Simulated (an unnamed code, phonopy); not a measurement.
# Thermal expansion of ScAl₃: extrapolation to 800 K and 200 K, and the contraction from 600 to 300 K

Small ScAl₃ particles strengthen aluminium alloys. When such an alloy cools, particle and matrix contract by different amounts, and a stress calculation needs the particle's expansion as a smooth function of temperature. Here that function is built from values between 300 and 600 K and tried on both sides of the range.

## From lattice vibrations to the expansion

In the quasi-harmonic approximation each vibration is harmonic, but its frequency ωᵢ depends on the volume V. The free energy is

F = U(V) + Σ [ħωᵢ/2 + kT ln(1 − e^(−ħωᵢ/kT))]

With γᵢ = −d ln ωᵢ/d ln V and εᵢ the mean energy of mode i, the pressure is

P = −∂F/∂V = −dU/dV + (1/V) Σ γᵢεᵢ

Differentiating at fixed volume turns each εᵢ into a heat capacity cᵢ:

(∂P/∂T)_V = (1/V) Σ γᵢcᵢ = γC_V/V

where γ is the mean of the γᵢ weighted by cᵢ. Since (∂P/∂T)_V = Bα_V, with B the isothermal bulk modulus, Grüneisen's relation follows:

α_V = γC_V/(BV)

For one mode, with x = ħω/kT,

c = k (x/2)²/sinh²(x/2) = k[1 − x²/12 + x⁴/240 − …]

The Debye spectrum has the density 3ω²/ω_D³ up to ω_D, so the mean of x² is (3/5)(θ/T)² and that of x⁴ is (3/7)(θ/T)⁴. Per mole of atoms,

C_V = 3R[1 − θ²/20T² + θ⁴/560T⁴ − …]

At T = θ/2 the last term shown is about 3 %. Dropping it, and holding γ and BV constant, gives the two-term law:

α_V = α_∞ − a₂/T², with α_∞ = 3Rγ/(BV)

This is a straight line in X = 10⁶ K²/T².

The crystal expands, however, and γ/(BV) changes with it. With B′ = −d ln B/d ln V and q = d ln γ/d ln V,

d ln[γ/(BV)]/d ln V = q + B′ − 1

Here the change of B with temperature at fixed volume is neglected. To first order ln V grows as α_∞T, apart from a constant that goes into a₀. Dropping the small cross term in 1/T leaves

α_V = a₀ + a₁T − a₂/T², with a₁ ≈ (q + B′ − 1)α_∞²

In a fit, a₁ and a₂ also take up part of the omitted terms.

## The input values

The expansion coefficients are computed, not measured. Energies and forces come from the unnamed code with the PBEsol functional, and phonopy carried out the quasi-harmonic step. Starting structures of one or more of the runs were taken from the Materials Project.

| quantity | symbol | value | unit | origin |
| --- | --- | --- | --- | --- |
| upper withheld temperature | T^* | 800 | K | setting of the series |
| α_V at 300 K (from the table) | α_300 | 41.38 | 10⁻⁶/K | computed [1] |
| α_V at 400 K (from the table) | α_400 | 44.53 | 10⁻⁶/K | computed [1] |
| α_V at 600 K (from the table) | α_600 | 48.51 | 10⁻⁶/K | computed [1] |

[1] Computed: unnamed-code runs, post-processed by phonopy 4.10.0, DFT PBEsol, scalar-relativistic, plane waves, PAW; PAW set soft_1.

## The two-term law

All four rows enter a least-squares line.

Fitted rows; u = X less its mean, w = α_V less its mean; the sums of the last two columns are S_xx and S_xy (computed: unnamed-code runs, post-processed by phonopy 4.10.0, DFT PBEsol, scalar-relativistic, plane waves, PAW; PAW set soft_1):

| T (K) | X | α_V (10⁻⁶/K) | u | w | u² | u·w |
| --- | --- | --- | --- | --- | --- | --- |
| 300 | 11.111 | 41.38 | 5.0763 | −3.902 | 25.769 | −19.808 |
| 400 | 6.250 | 44.53 | 0.2153 | −0.752 | 0.046 | −0.162 |
| 500 | 4.000 | 46.71 | −2.0347 | 1.428 | 4.140 | −2.906 |
| 600 | 2.778 | 48.51 | −3.2567 | 3.228 | 10.606 | −10.513 |
| sum | 24.139 | 181.13 |  |  | 40.561 | −33.389 |
| mean | 6.0347 | 45.282 |  |  |  |  |

Throughout, α_V is in 10⁻⁶/K. The slope and intercept are

b = S_xy/S_xx = (−33.389)/40.561 = −0.823

α_∞ = 45.282 − (−0.823) × 6.0347 = 50.249

Residuals of the line, α_V less (intercept + slope × X) (arithmetic):

| X | α_V | line | residual |
| --- | --- | --- | --- |
| 11.111 | 41.38 | 41.105 | 0.275 |
| 6.250 | 44.53 | 45.105 | −0.575 |
| 4.000 | 46.71 | 46.957 | −0.247 |
| 2.778 | 48.51 | 47.963 | 0.547 |

Both end rows lie above the line and both middle rows below it. This is curvature, not random scatter. Squaring the four residuals, adding them, dividing by n − 2 = 2 and taking the root gives s = 0.62.

At 800 K:

X∗ = 10⁶/800² = 1.562

α_V = 50.249 − 0.823 × 1.562 = 48.96

The formal standard error of this prediction is

σ_pred = 0.62 × √[1 + 1/4 + (1.562 − 6.0347)²/40.561] = 0.82

## The three-term law

Let c₂ = −a₂/(10⁶ K²) be the coefficient of X. The rows at 300, 400 and 600 K fix the three constants. Differences remove a₀:

44.53 − 41.38 = 3.150 = 100a₁ + c₂(6.25 − 11.111)

48.51 − 44.53 = 3.980 = 200a₁ + c₂(2.778 − 6.25)

Twice the first less the second removes a₁:

c₂ = 2.320/[2(6.25 − 11.111) − (2.778 − 6.25)] = −0.3712

In full units, a₂ = 0.3712 K. The other constants follow:

a₁ = [3.980 − (−0.3712)(2.778 − 6.25)]/200 = 0.0135 (10⁻⁶/K²)

a₀ = 44.53 − 0.0135 × 400 + 0.3712 × 6.25 = 41.45

The predictions are

α_V(800 K) = 41.45 + 0.0135 × 800 − 0.3712 × 1.562 = 51.67

α_V(200 K) = 41.45 + 0.0135 × 200 − 0.3712 × 25 = 34.9

## Strain on cooling

A cubic crystal expands equally in all directions, so its small linear strain is a third of the integral of α_V:

Δl/l = (1/3)[a₀ΔT + a₁Δ(T²)/2 + a₂Δ(1/T)]

Between 300 and 600 K the first two terms give 14260×10⁻⁶. Therefore

Δl/l = (1/3)[14260 − 0.3712×10⁶ × (1/300 − 1/600)]×10⁻⁶ = 0.455 %

As a check, a mean α_V of about 45×10⁻⁶/K over 300 K, divided by three, gives 0.45 %.

On cooling, ScAl₃ shortens by this amount if it is free. Held at fixed length, it would carry the whole 0.455 % as tensile strain. In an alloy only the difference from the matrix's contraction counts, and since aluminium contracts more, the particle is squeezed.

## Comparison with the full calculation

The references are quasi-harmonic values from the same series, withheld from both fits.

| quantity | estimate | reference | unit | estimate less reference |
| --- | --- | --- | --- | --- |
| α_V at 800 K, two-term law | 48.96 | 51.82 (a) | 10⁻⁶/K | −2.9 (−5.5 %) |
| the same, three-term law | 51.67 | 51.82 (a) | 10⁻⁶/K | −0.15 (−0.3 %) |
| α_V at 200 K, three-term law | 34.9 | 35.2 (a) | 10⁻⁶/K | −0.30 (−0.9 %) |

(a) Full calculation of the withheld temperature, by unnamed-code runs, post-processed by phonopy 4.10.0, DFT PBEsol, scalar-relativistic, plane waves, PAW; PAW set soft_1.

The two-term law is 2.9×10⁻⁶/K too low at 800 K, about 3.5 times its formal standard error. That ratio is only a guide, because the scatter is misfit. The cause is shown by the form of the law: it can never exceed 50.249×10⁻⁶/K, and the reference is already above that ceiling.

Further members of the series show what is missing.

Further members of the series, neither fitted nor withheld (outside the fitted range) (computed: unnamed-code runs, post-processed by phonopy 4.10.0, DFT PBEsol, scalar-relativistic, plane waves, PAW; PAW set soft_1):

| T (K) | α_V (10⁻⁶/K) |
| --- | --- |
| 100 | 18.24 |
| 700 | 50.18 |
| 900 | 53.48 |

From 700 to 800 K the computed coefficient rises by about 1.6×10⁻⁶/K, and from 800 to 900 K by about 1.7×10⁻⁶/K. Even with the steeper slope of the two-term fit, the 1/T² term supplies only about 0.4×10⁻⁶/K of the first step and 0.3×10⁻⁶/K of the second. Most of the rise is therefore a real, nearly linear growth, not an artefact of the cut-off series. With the typical values B′ ≈ 4 and q ≈ 1, and α_∞ from the two-term fit, the derivation gives a₁ ≈ 0.01×10⁻⁶/K², the right order but below the fitted value. The full calculation shows that B also softens at fixed volume, by roughly 2 % between 300 and 1000 K; this effect, neglected above, supplies part of the rest.

The three-term law misses by only −0.15×10⁻⁶/K at 800 K. Rounding of the inputs accounts for a few hundredths of that. The rest fits the table above, where the steps do not shrink as the law requires. The shortfall therefore grows on further heating: at 900 K it is about 0.3×10⁻⁶/K.

The close result at 200 K deserves less trust. For a light, stiff aluminide this is below half the Debye temperature, where the omitted terms are not small; the fitted constants have absorbed much of their effect. At 100 K, where X = 100, this no longer works: the law gives 41.45 + 0.0135 × 100 − 0.3712 × 100, or about 6×10⁻⁶/K, against the computed 18.24×10⁻⁶/K. Nor should a Debye temperature be read from a₂, since the two fits differ in this coefficient by more than a factor of two.

For thermal-stress work on ScAl₃, the three-term law is a sound summary of the computed expansion from 300 to 800 K. Its agreement with the references does not test the quasi-harmonic theory they share. That theory omits explicit anharmonicity at fixed volume and tends to overestimate expansion far above the Debye temperature. An error of ten per cent in α_V, a reasonable allowance for such a calculation, would change the strain by about 0.05 percentage points.

## A neighbouring quantity

Grüneisen's relation also yields the mean γ at each temperature: multiply the expansion coefficient by the bulk modulus and the volume, then divide by the heat capacity. If γ stayed level on heating, the slow rise of the expansion would come from the falling product BV. If γ rose as well, the drift of the vibrations themselves would share in it. This would test the origin of a₁, which a fit to the expansion alone cannot settle.

Measured cost of this study's runs, whether or not they are used above (unnamed code, PBEsol, ScAl3, 4 atoms, k-mesh 10×10×10, cutoff 420 eV), all on 8 threads of Arm Neoverse V1, shared host:

| run | q-mesh | runs | wall time |
| --- | --- | --- | --- |
| cell relaxation | – | 2 | 2.4 to 2.5 s each |
| DFPT phonons | 2×2×2 | 6 | 54 to 60 s each |
| SCF | – | 5 | 0.73 to 1.1 s each |
